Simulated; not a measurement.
# A low-energy model for LiMoO2 (R-3m): bands, U and J, part 2 of 2

How strongly is the local Coulomb interaction screened in LiMoO2 (R-3m)?

Non-magnetic LDA, then constrained RPA, plane waves, PAW.

So far: Starting point; LDA bands and orbital weights.

### 3. Constrained RPA: Mo t2g, bands v2 to c1, 8×8×8 mesh, medium accuracy

Constrained RPA screens the interaction with every transition except those inside the target bands, which a later many-body model would treat itself.

This step: constrained RPA on LDA, plane waves, PAW.

File input.yaml:

```yaml
crystal:
  lattice:
    - [-4.39417466, -2.43600495, 2.43600495]
    - [-2.43600495, -4.39417466, 2.43600495]
    - [-2.43600495, -2.43600495, 4.39417466]
  atoms:
    - { symbol: Li, position: [0.5, 0.5, 0.5] }
    - { symbol: Mo, position: [0.0, 0.0, 0.0] }
    - { symbol: O, position: [0.24639321, 0.24639321, 0.24639321] }
    - { symbol: O, position: [0.75360679, 0.75360679, 0.75360679] }
kpoints:
  mp_grid: { grid: [10, 10, 10] }
hamiltonian:
  xc: lda
scf:
  occupations: { method: gaussian, width: 0.08 }
  n_extra_bands: 19
  max_iter: 150
  lower_state_search: "off"
output:
  crpa:
    kmesh: [8, 8, 8]
    target_bands: [v2, c1]
    projections: [{ species: Mo, l: d, shell: 4, orbitals: [dxz, dyz, dxy] }]
  local_orbitals:
    kmesh: [8, 8, 8]
    orbitals: [{ species: Mo, l: d, shell: 4, orbitals: [dxz, dyz, dxy] }]
    window: { bands: [v2, c1] }
    seedname: lo
```

On the command line:

```
dft run input.yaml --threads 4 --pin off --max-ram 9216MiB --backend cpu --events-out ev --progress --plain --runs-dir out
```

Numbers of over 12 decimals in the logs are rounded to 6 here.

Log:

```text
[...]
Crystal: 4 atoms, lattice volume = 35.531 Å³
Basis set: ecut = 420 eV, 707 PW (Γ)
Bands: 34, of which v1, the nominal top of the filled ones, is band 15 counted from 1 (14 counted from 0)
Symmetry: 12 space group operations
[...]
k-points: 116 of 1000
[...]
SCF iter   1: F=—  HF=-6158.004488 eV  |F-HF|=—  |Δ(HF+E_count)|=         —  Δρ=1.57e-2  dr2=1.00e-1  ethr=1.77e-3  ⟨swp⟩=5.1  Hψ=18653  notcnv=0  defer=780
[...]
SCF iter   7: F=-6157.967263 eV  HF=-6157.967263 eV  |F-HF|=1.70e-10  |Δ(HF+E_count)|=   1.80e-8  Δρ=3.01e-6  dr2=1.44e-9  ethr=3.45e-10  ⟨swp⟩=8.0  Hψ=19178  notcnv=0
SCF 1 converged in 7 iterations: F = -6157.967263 eV  dr2 = 1.44e-9
[...]
NSCF: frozen V_eff on 68 k-points
[...]
cRPA screening: q 1/512
cRPA screening: q 2/512
cRPA screening: q 8/512 (q-point 3)
cRPA screening: q 14/512 (q-point 4)
cRPA screening: q 20/512 (q-point 5)
cRPA screening: q 23/512 (q-point 10)
cRPA screening: q 29/512 (q-point 11)
cRPA screening: q 41/512 (q-point 12)
cRPA screening: q 53/512 (q-point 13)
cRPA screening: q 65/512 (q-point 14)
cRPA screening: q 77/512 (q-point 15)
cRPA screening: q 89/512 (q-point 16)
cRPA screening: q 95/512 (q-point 19)
cRPA screening: q 101/512 (q-point 20)
cRPA screening: q 113/512 (q-point 21)
cRPA screening: q 125/512 (q-point 22)
cRPA screening: q 137/512 (q-point 23)
cRPA screening: q 143/512 (q-point 28)
cRPA screening: q 149/512 (q-point 29)
cRPA screening: q 161/512 (q-point 30)
cRPA screening: q 167/512 (q-point 37)
cRPA screening: q 170/512 (q-point 74)
cRPA screening: q 172/512 (q-point 75)
cRPA screening: q 178/512 (q-point 76)
cRPA screening: q 184/512 (q-point 77)
cRPA screening: q 190/512 (q-point 78)
[...]
cRPA screening: q 474/512 (q-point 167)
cRPA screening: q 480/512 (q-point 174)
cRPA screening: q 486/512 (q-point 220)
cRPA screening: q 488/512 (q-point 221)
cRPA screening: q 494/512 (q-point 222)
cRPA screening: q 500/512 (q-point 229)
cRPA screening: q 506/512 (q-point 230)
cRPA screening: q 512/512 (q-point 293)
SCF converged after 7 iterations
Free energy (F): -6157.967263 eV
[...]
Internal energy: -6157.961138 eV  (E = F + TS)
E sigma→0 (E₀):  -6157.964200 eV
Entropy (-TS):   -0.006124 eV (-1.531 meV/atom)
Fermi energy:    14.064026 eV
[...]
--- Band table (eV; the first three rows and the last of 116) ---
  k-point 0: bands = [... 11 lower, 11.0360, 11.0360, 12.1028, 13.4086, 13.4086, 16.6628, 16.6628, 18.1776, ... 15 higher]
  k-point 1: bands = [... 11 lower, 10.3484, 10.8033, 12.2301, 13.3014, 13.6872, 16.5175, 16.7411, 18.6605, ... 15 higher]
  k-point 2: bands = [... 11 lower, 10.0239, 10.4677, 12.1078, 13.5436, 14.3522, 16.5965, 16.9394, 19.7473, ... 15 higher]
  k-point 115: bands = [... 11 lower, 10.9625, 10.9625, 12.7937, 13.4448, 13.4448, 16.6411, 16.6411, 18.6265, ... 15 higher]
--- cRPA (band scheme, projected local orbitals): target bands 14..16 (1-based), 3 Wannier function(s), 8×8×8 mesh, 32 bands' worth read of 37 solved, ecut_chi 136.0 eV, v(q+G=0) probe_charge, pair densities all_electron ---
  χ-basis size per q: N_G = 120..137
  window electrons = 3.0000, filled by tetrahedron_uncorrected; constrained ε̄⁻¹(q = 0, 0) head = 0.216675; min gauge Gram eig = 0.5091
  Kanamori averages over each shell's own Wannier functions (sites counted from 0, functions from 1):
    Site 1, 4D, 3 of 5 d orbitals (Wannier functions 1, 2, 3; wannier90's mr 2, 3, 5):
      screened: U = 3.0469 eV, U' = 2.4322 eV, J = 0.2826 eV
      screened, to within: U = 4.5e-3 eV, U' = 4.5e-3 eV, J = 4.9e-4 eV
      bare: V = 11.4399 eV, V' = 10.5181 eV, J = 0.3957 eV
  Hermiticity witness max|P − P†| over intra, direct and exchange elements: 1.78e-15 eV (screened), 1.82e-24 eV (bare)
  Reality witness max|Im| over intra, direct and exchange elements: 1.09e-20 eV (screened), 2.27e-20 eV (bare)
```

Run time: 19 min. Hardware: 4 threads of Arm Neoverse V2, shared host; peak memory 0.77 GiB; 74 min of CPU time.

Numbers from this step:

```
U                                                 : 3.047 eV
U prime (inter-orbital)                           : 2.432 eV
J                                                 : 0.2826 eV
bare V                                            : 11.44 eV
bare J                                            : 0.3957 eV
stated bound on U                                 : 0.004432 eV
U over bare V                                     : 0.2663
electrons in the window                           : 3.000
head of the constrained inverse dielectric matrix : 0.2167
least eigenvalue of the projection's overlap      : 0.5091
target functions                                  : 3
bands in the sums                                 : 32
r.m.s. miss of the model bands                    : 0.01479 eV
width of the target bands                         : 5.991 eV
weight of the projected orbitals in the window    : 0.7506
```

On the Mo t2g shell, screening brings the on-site interaction from 11.4 eV down to U = 3.05 eV.

Kanamori averages over each shell's functions. Crpa shells, by row:

```
site  element  shell  orbitals  U (eV)  U' (eV)  J (eV)  bare V (eV)  bare V' (eV)  bare J (eV)  bound on U (eV)
   2       Mo     4D         3   3.047    2.432  0.2826        11.44         10.52       0.3957         0.004432
```

Density-density elements U_iijj, eV. U matrix, by row:

```csv
orbital,Mo2 dxz,Mo2 dyz,Mo2 dxy
Mo2 dxz,3.047,2.432,2.432
Mo2 dyz,2.432,3.047,2.432
Mo2 dxy,2.432,2.432,3.047
```

Exchange elements U_ijji, eV. J matrix, by row:

```csv
orbital,Mo2 dxz,Mo2 dyz,Mo2 dxy
Mo2 dxz,-,0.283,0.283
Mo2 dyz,0.283,-,0.283
Mo2 dxy,0.283,0.283,-
```

Projected local orbitals of the target window. Electronic bands along the path, in eV, zero at the Fermi level; # counts the bands kept:

| point | #1 | #2 | #3 |
| --- | --- | --- | --- |
| Γ | -1.96 | -0.66 | -0.66 |
| halfway | -1.55 | -0.64 | -0.64 |
| T | -1.27 | -0.62 | -0.62 |
| halfway | -1.26 | -1.15 | 1.59 |
| H2 | -0.35 | 0.05 | 1.55 |
| jump to H0 | -0.35 | 0.05 | 1.55 |
| halfway | -1.65 | 1.28 | 2.22 |
| L | -2.99 | 2.60 | 2.67 |
| halfway | -2.21 | -0.06 | 0.73 |
| Γ | -1.96 | -0.66 | -0.66 |
| halfway | -1.30 | -1.03 | 1.78 |
| S0 | -0.26 | 0.03 | 1.49 |
| jump to S2 | -0.26 | 0.03 | 1.49 |
| halfway | -1.99 | 1.43 | 2.32 |
| F | -3.30 | 2.64 | 2.68 |
| halfway | -2.05 | -0.21 | 0.69 |
| Γ | -1.96 | -0.66 | -0.66 |

The same for Kohn-Sham, solved directly:

```csv
point,#1,#2,#3
Γ,-1.96,-0.66,-0.66
T,-1.27,-0.62,-0.62
H2,-0.33,0.06,1.57
H0,-0.33,0.06,1.57
L,-2.99,2.60,2.67
Γ,-1.96,-0.66,-0.66
S0,-0.24,0.03,1.52
S2,-0.24,0.03,1.52
F,-3.30,2.64,2.68
Γ,-1.96,-0.66,-0.66
```

The first set of electronic bands as a text plot (rows in eV; labels by their first letter):

```
    2.6 |           **     ****              **      ****
    2.3 |          *      * *  *               *    *   **
    2.1 |             *    *                       * *
    1.8 |                *     **           *   *        **
    1.6 |         *    **                        **
    1.3 |                 *     **                  *      *
    1.1 |                                                 *
    0.8 |        *                *        *       *
    0.6 |                *       *                          *
    0.3 |       *       *          *      *       *        * *
    0.1 |              *                        **
   -0.2 |      *      *           * *    *     * *          * *
   -0.4 |     *      * **          * *  *       *              *
   -0.7 |******     * *             *****     **  *          ****
   -0.9 |      **  * *   *               ******
   -1.2 |    ********                       *
   -1.4 |  **                              *       *
   -1.7 | *               *              **                  ***
   -1.9 |*                         ******           *       *   *
   -2.2 |                         *
   -2.4 |                  *     *                         *
   -2.7 |                   *   *                    *    *
   -2.9 |                    ***                         *
   -3.2 |                                             ***
         Γ   T        H|H    L        Γ          S|S   F        Γ
```

Onsite levels, by row:

```csv
orbital,level less Fermi level (eV)
Mo2 dxz,0.0469
Mo2 dyz,0.0469
Mo2 dxy,0.0469
```

Largest distinct elements between sites. Hoppings, by row:

| from | to | cell | distance (Å) | t (eV) |
| --- | --- | --- | --- | --- |
| Mo2 dyz | Mo2 dyz | 0 -1 1 | 2.769 | -1.125 |
| Mo2 dxy | Mo2 dxy | 0 -1 1 | 2.769 | 0.2598 |
| Mo2 dxz | Mo2 dxy | 0 1 -1 | 2.769 | 0.1173 |
| Mo2 dyz | Mo2 dyz | 0 -2 2 | 5.539 | 0.1094 |
| Mo2 dxy | Mo2 dyz | -1 1 0 | 2.769 | 0.0718 |
| Mo2 dxz | Mo2 dxz | 3 0 -3 | 8.308 | -0.0513 |
| Mo2 dxz | Mo2 dyz | -2 2 0 | 5.539 | -0.0442 |
| Mo2 dyz | Mo2 dxz | 0 0 -1 | 5.584 | -0.039 |
| Mo2 dxy | Mo2 dxy | -1 -1 2 | 4.797 | 0.0369 |
| Mo2 dxy | Mo2 dyz | -2 1 1 | 4.797 | -0.0353 |
| Mo2 dxz | Mo2 dyz | 1 1 -2 | 4.797 | 0.0325 |
| Mo2 dyz | Mo2 dyz | -1 1 1 | 6.233 | -0.0323 |

### 4. What came out

```
Mo t2g : U 3.05 eV, U′ 2.43 eV, J 0.28 eV, bare V 11.4 eV
method : constrained RPA on non-magnetic LDA, 8×8×8 mesh, static; search for lower states off
```

**Reading.** For Mo t2g, screening cuts the on-site interaction from 11.44 eV to 3.05 eV (27 %), while J goes only from 0.40 eV to 0.28 eV: the monopole is screened far more than the multipoles. U − 2J differs from U′ by +0.05 eV, so the Kanamori relation holds well. U is 0.51 times the width of the target bands. The parent state is non-magnetic and the interaction static (zero frequency); U depends on the window and the orbitals, so it belongs to this model alone. The bands cross the Fermi level under this constraint, which need not be the crystal's state: magnetic order, correlation or a lattice distortion may open a gap.

[Paths, hosts, dates, memory and timing lines, banners, echoed tables and standing remarks are left out of the program output.]

[Logs are printed without paths, hosts, clocks, repeated set-up lines and the standing remarks that a program may print on its own settings, such as how far it seeks lower states.]

[Runs of the session that timed out or met a known fault of the program may be left out.]

[Hosts, paths, dates, database ids (printed as entryN), source tags and the programs' standing remarks are cut or masked in the printed files.]
